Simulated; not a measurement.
# The energy per atom of RbCl (Fm-3m)

Aim: the relaxed structure and energy per atom of RbCl (Fm-3m), a reference for formation energies.

Main program and level: unnamed code; plane-wave PAW DFT, PBEsol; relaxation of a reference phase for chemical potentials; PAW set soft_1.

### 1. The starting structure

The structure is cubic, space group Fm-3m (No. 225). Conventional cell: a = 6.617 Å, b = 6.617 Å, c = 6.617 Å, α = 90.00°, β = 90.00°, γ = 90.00°. Nearest to Rb lie 6 Cl at 3.31 Å. Cl has 6 Rb at 3.31 Å nearest. Farther neighbours and most contacts between anions are not listed.

### 2. Reference phase

Lattice and positions are set free, within the symmetry that the program keeps.

File pbesol/input.yaml:

```yaml
crystal:
  lattice:
    - [0.0, 3.3087073, 3.3087073]
    - [3.3087073, 0.0, 3.3087073]
    - [3.3087073, 3.3087073, 0.0]
  atoms:
    - { symbol: Rb, position: [0.0, 0.0, 0.0] }
    - { symbol: Cl, position: [0.5, 0.5, 0.5] }
basis:
  ecutwfc: 420
  xc_grid: 2
hamiltonian:
  xc: pbesol
  pseudopotentials: { kind: paw, paw: { folder: soft_1 }, xc_functional: pbe }
kpoints:
  mp_grid: { grid: [7, 7, 7] }
scf:
  occupations: { method: fermi_dirac, width: 0.01 }
  max_iter: 150
output:
  forces: true
  stress: true
relax:
  f_tol: 0.01
  max_steps: 60
  cell: {}
checkpoint:
  write: "../pbesol.run"
  compress: false
  write_wavefunctions: false
  write_every: 100000
```

Started as:

```
dft run input.yaml --threads 4 --pin off --max-ram 15073MiB --backend cpu --events-out ev --progress --plain --runs-dir out
```

Numbers of over 12 decimals in the logs are rounded to 6 here.

The log of the run:

```text
[... repeated set-up lines and file paths are left out, and long positions are rounded to six places ...]
Engine: dft, aarch64-unknown-linux-gnu
Pseudopotentials: kind: paw
Pseudopotential: Rb, paw, valence charge 9, recommended cutoff 420 eV (normal), soft_1/Rb.paw
Pseudopotential: Cl, paw, valence charge 7, recommended cutoff 420 eV (normal), soft_1/Cl.paw
Functional definition: PBEsol
  exchange = pbesol_x
  correlation = pbesol_c
Crystal: 2 atoms, lattice volume = 72.444 Å³
Basis set: ecut = 420 eV, 1411 PW (Γ), exchange–correlation on 64×64×64 points (8 copies of the dense FFT grid, shifted against one another)
Bands: 12, of which v1, the nominal top of the filled ones, is band 8 counted from 1 (7 counted from 0)
Symmetry: 48 space group operations
Space group: Fm-3m (ITA 225), of the structure as read, at distance tolerance 4.2e-5 Å
k-points: 20 of 343
Non-local potential: Rb, projectors of the file, l = 0: 3, l = 1: 2, l = 2: 2
Non-local potential: Cl, projectors of the file, l = 0: 2, l = 1: 2, l = 2: 1
PAW form: soft (Blöchl's): semilocal exchange-correlation on the pseudo side does not see the compensation charge
PAW frozen core: Rb, regenerated for the run's functional, and the local potential with it (the file was generated under x = pbe(κ = 0.804, μ = 0.219515), c = pbe(β = 0.066725))
PAW frozen core: Cl, regenerated for the run's functional, and the local potential with it (the file was generated under x = pbe(κ = 0.804, μ = 0.219515), c = pbe(β = 0.066725))
PAW one-centre angular grid: Rb, 110 points (default); XC on 64 Gauss nodes
PAW one-centre angular grid: Cl, 110 points (default); XC on 64 Gauss nodes
Initial density: superposition of atomic densities (chi_scale 0.1, normalization cell, long waves kept (reshape's long-wave potential 0.00 eV rms))
Initial wavefunctions: pseudopotential atomic-orbital guess
Functional: x = pbesol(κ = 0.804, μ = 0.123457), c = pbesol(β = 0.046)
SCF iter   1: F=—  HF=-4282.444919 eV  |F-HF|=—  |Δ(HF+E_count)|=         —  Δρ=3.93e-2  dr2=2.03e0  ethr=3.10e-3  ⟨swp⟩=8.2  Hψ=1776  notcnv=0
preconditioner: auto → none  [insulator: Δε(μ)=3.370 eV  Ē_g=13.375 eV  σ=0.010 eV  W_gap=1.00  n_scr=14 (ndim 8)  ℏωp=16.3 eV  f_vac=0.000  D(μ)=0.00/eV (n_scr^D=0)  ε∞_Penn≈2.5]
SCF iter   2: F=—  HF=-4281.719446 eV  |F-HF|=—  |Δ(HF+E_count)|=   7.25e-1  Δρ=1.17e-2  dr2=1.67e-1  ethr=3.10e-3  ⟨swp⟩=3.5  Hψ=728  notcnv=0
SCF iter   3: F=—  HF=-4281.684499 eV  |F-HF|=—  |Δ(HF+E_count)|=   3.49e-2  Δρ=3.89e-3  dr2=1.51e-2  ethr=1.05e-3  ⟨swp⟩=2.1  Hψ=386  notcnv=0
SCF iter   4: F=—  HF=-4281.693718 eV  |F-HF|=—  |Δ(HF+E_count)|=   9.22e-3  Δρ=1.19e-3  dr2=9.87e-4  ethr=9.43e-5  ⟨swp⟩=3.7  Hψ=681  notcnv=0
SCF iter   5: F=—  HF=-4281.695228 eV  |F-HF|=—  |Δ(HF+E_count)|=   1.51e-3  Δρ=1.22e-4  dr2=2.08e-5  ethr=6.17e-6  ⟨swp⟩=3.9  Hψ=546  notcnv=0
SCF iter   6: F=—  HF=-4281.695238 eV  |F-HF|=—  |Δ(HF+E_count)|=   9.66e-6  Δρ=5.50e-5  dr2=2.98e-6  ethr=1.30e-7  ⟨swp⟩=2.0  Hψ=448  notcnv=0
SCF iter   7: F=—  HF=-4281.695237 eV  |F-HF|=—  |Δ(HF+E_count)|=   9.88e-7  Δρ=1.41e-5  dr2=1.79e-7  ethr=1.86e-8  ⟨swp⟩=2.0  Hψ=290  notcnv=0
SCF iter   8: F=-4281.695237 eV  HF=-4281.695237 eV  |F-HF|=8.70e-10  |Δ(HF+E_count)|=   5.31e-8  Δρ=1.05e-6  dr2=1.28e-9  ethr=6.25e-10  ⟨swp⟩=5.0  Hψ=856  notcnv=0
SCF 1 converged in 8 iterations: F = -4281.695237 eV  dr2 = 1.28e-9
  greatest PAW one-centre occupation: 0.973 electrons in one spin orbital (limit 2), on the Rb atom at site 0 (counted from 0), in its partial waves of l = 0
relax step   1: F+E_penalty+E_count = -4281.69523711 eV  Δ(F+E_penalty+E_count) = +0.000e0 eV  max|allowed force component| = 2.321e-29 eV/Å  Δτ_max = 0.0000 Å  P = -0.512 GPa  Ω = 72.444 Å³  (8 SCF iters, dr2 threshold 1.00e-7 eV, accepted)
[... the SCF cycles and remarks between the steps are left out from here to the last step ...]
relax step   2: F+E_penalty+E_count = -4281.69807452 eV  Δ(F+E_penalty+E_count) = -2.837e-3 eV  max|allowed force component| = 2.021e-30 eV/Å  Δτ_max = 0.0000 Å  P = -0.285 GPa  Ω = 71.316 Å³  energy of the carried Pulay correction = +1.813e-5 eV  (4 SCF iters, dr2 threshold 2.00e-7 eV, accepted)
relax step   3: F+E_penalty+E_count = -4281.69925055 eV  Δ(F+E_penalty+E_count) = -1.176e-3 eV  max|allowed force component| = 1.394e-29 eV/Å  Δτ_max = 0.0000 Å  P = +0.022 GPa  Ω = 69.944 Å³  energy of the carried Pulay correction = +4.057e-5 eV  (5 SCF iters, dr2 threshold 2.00e-7 eV, accepted)
Initial wavefunctions: pseudopotential atomic-orbital guess (no wavefunctions were taken with the density)
iter 1 solved again at ethr=1.55e-6 eV; its pass at ethr=3.10e-3 eV (dr2=2.47e-4 eV) is discarded
SCF iter   1: F=—  HF=-4281.699209 eV  |F-HF|=—  |Δ(HF+E_count)|=         —  Δρ=1.54e-5  dr2=3.09e-8  ethr=1.55e-6  ⟨swp⟩=3.7  Hψ=2536  notcnv=0
eigensolver tolerance schedule: the retry pair's looser diagonalisation over-reported the residual by 8016.02 of it (diagonalisation noise at an unbounded share of the residual, at the tolerance the schedule requests for it); [...]
SCF iter   2: F=—  HF=-4281.699212 eV  |F-HF|=—  |Δ(HF+E_count)|=   3.79e-6  Δρ=7.85e-6  dr2=8.89e-9  ethr=1.93e-10  ⟨swp⟩=3.5  Hψ=553  notcnv=0
SCF iter   3: F=—  HF=-4281.699212 eV  |F-HF|=—  |Δ(HF+E_count)|=   3.56e-8  Δρ=7.05e-7  dr2=3.74e-10  ethr=5.56e-11  ⟨swp⟩=2.0  Hψ=379  notcnv=0
SCF iter   4: F=—  HF=-4281.699212 eV  |F-HF|=—  |Δ(HF+E_count)|=  5.64e-11  Δρ=2.17e-7  dr2=2.08e-11  ethr=2.34e-12  ⟨swp⟩=2.0  Hψ=334  notcnv=0
SCF iter   5: F=-4281.699212 eV  HF=-4281.699212 eV  |F-HF|=4.55e-12  |Δ(HF+E_count)|=  4.27e-11  Δρ=7.58e-8  dr2=4.90e-12  ethr=1.00e-12  ⟨swp⟩=7.0  Hψ=1128  notcnv=0
SCF 4 converged in 5 iterations: F = -4281.699212 eV  dr2 = 4.90e-12
relax step   4: F+E_penalty+E_count = -4281.69921235 eV  Δ(F+E_penalty+E_count) = +3.819e-5 eV  max|allowed force component| = 1.387e-29 eV/Å  Δτ_max = 0.0000 Å  P = +0.022 GPa  Ω = 69.944 Å³  stress off target by 2.17e-2 GPa  SCF on the basis re-selected at this cell (its energy is not comparable with the rows above)  (5 SCF iters)
basis re-selected at this cell: Δ(F+E_penalty+E_count) = +3.819e-5 eV, ΔP = -0.000 GPa vs the last step (what re-selecting the basis moved, of the pressure what is left beyond the Pulay correction that the steps carried, after the strain that the cell walked [...]
SCF converged after 5 iterations
Free energy (F): -4281.699212 eV
Harris-Foulkes:  -4281.699212 eV  (|F-HF|=4.55e-12)
Internal energy: -4281.699212 eV  (E = F + TS)
E sigma→0 (E₀):  -4281.699212 eV
Fermi energy:    3.521711 eV
--- Per-component energies (eV) ---
  E_band       = -104.370157
  E_kinetic    = 334.480057
  E_local      = -799.978484  (includes V_loc(G=0)·N_el)
  E_nonlocal   = 220.707709
  E_hartree    = 215.381661
  E_xc         = -229.970716
  E_vxc        = -245.668442  (∫ρ·V_xc dr)
  E_paw        = -3215.242659  (= ΣΔE_a)
  E_vpaw       = -44.674456  (= ΣTr[D̂ρ^β])
  E_aug_tail   = 0.000091  (compensation charges beyond the density's cutoff)
  E_ewald      = -807.278975
  E_core_change = 0.202103  (= ΣΔE_core)
  E_smearing   = -0.000000  (= −TS)
  E_closure    = 0.000000  (closes the sum)
  Σ components = -4281.699212   (vs F -4281.699212, Δ=0.00e0)
--- Forces (eV/Å), atoms counted from 1 ---
  atom   1  Rb    -0.00000000     0.00000000    -0.00000000
  atom   2  Cl     0.00000000    -0.00000000     0.00000000
  max |Σ_I F_I| component: 2.27e-29 eV/Å
--- Stress (GPa, compression-positive) ---
        0.021660      -0.000000      -0.000000
       -0.000000       0.021660       0.000000
       -0.000000      -0.000000       0.021660
  P = ⅓ Tr σ = 0.0217 GPa (0.217 kbar)
--- Relaxed structure (3 steps of the walk, 3 accepted, 1 SCFs on fresh bases) ---
  F+E_penalty+E_count = -4281.69921235 eV   max|allowed force component| = 1.387e-29 eV/Å   (the final SCF, on the basis selected at the relaxed cell)
  cell:  # Å, volume = 69.9436 Å³
    - [0, 3.270187, 3.270187]
    - [3.270187, 0, 3.270187]
    - [3.270187, 3.270187, 0]
  atoms:
    - { symbol: Rb, position: [0, 0, 0] }
    - { symbol: Cl, position: [0.500000, 0.500000, 0.500000] }
```

Wall time 1.7 s (4 threads of Arm Neoverse V1, shared host); peak memory 0.31 GiB; 5.4 s of CPU time.

Relaxation path:

| step | energy less that of the first step (eV) | largest force component (eV/Å) | pressure (GPa) | volume (Å³) |
| --- | --- | --- | --- | --- |
| 1 | 0.0000 | 0.0000 | -0.51 | 72.44 |
| 2 | -0.0028 | 0.0000 | -0.29 | 71.32 |
| 3 | -0.0040 | 0.0000 | 0.02 | 69.94 |
| 4* | -0.0040 | 0.0000 | 0.02 | 69.94 |

Relaxation steps marked * repeat the geometry before them on a plane-wave basis chosen anew for their cell, so energy and pressure can jump there.

The run keeps the 48 symmetry operations that it works with, so distortions that break them were not tested.

| conventional cell, symmetrised | before | after | change |
| --- | --- | --- | --- |
| a (Å) | 6.617 | 6.540 | -1.2 % |
| b (Å) | 6.617 | 6.540 | -1.2 % |
| c (Å) | 6.617 | 6.540 | -1.2 % |
| volume (Å³/atom) | 36.22 | 34.97 | -3.5 % |

The relaxed structure:

```
Rb Cl
1.0
     0.00000    3.27019    3.27019
     3.27019    0.00000    3.27019
     3.27019    3.27019    0.00000
Rb Cl
1 1
Cartesian
  0.0000 0.0000 0.0000
  3.2702 3.2702 3.2702
```

Numbers from this step:

- energy per atom on the program's zero: -2140.8496 eV

The relaxation ends with a pressure of 0.02 GPa.

### 3. What came out

| Item | Value |
| --- | --- |
| formation energy from Rb (bcc) and Cl (Cl2 molecule) | -1.991 eV/atom |
| volume per atom, start and end | 36.22 and 34.97 Å³ |
| cell vectors at the end, lengths | 4.625, 4.625, 4.625 Å |

The cell shrank by 3.5 % in volume. The energy per atom is on the program's own zero and has a meaning only in differences between runs alike.

[Logs are printed without paths, hosts, clocks, repeated set-up lines and the standing remarks that a program may print on its own settings, such as how far it seeks lower states.]

[Elemental Th, Pa, Ac and Ra were run at their measured lattice, without relaxation.]

[Hosts, paths, dates, database ids (printed as entryN), source tags and the programs' standing remarks are cut or masked in the printed files.]
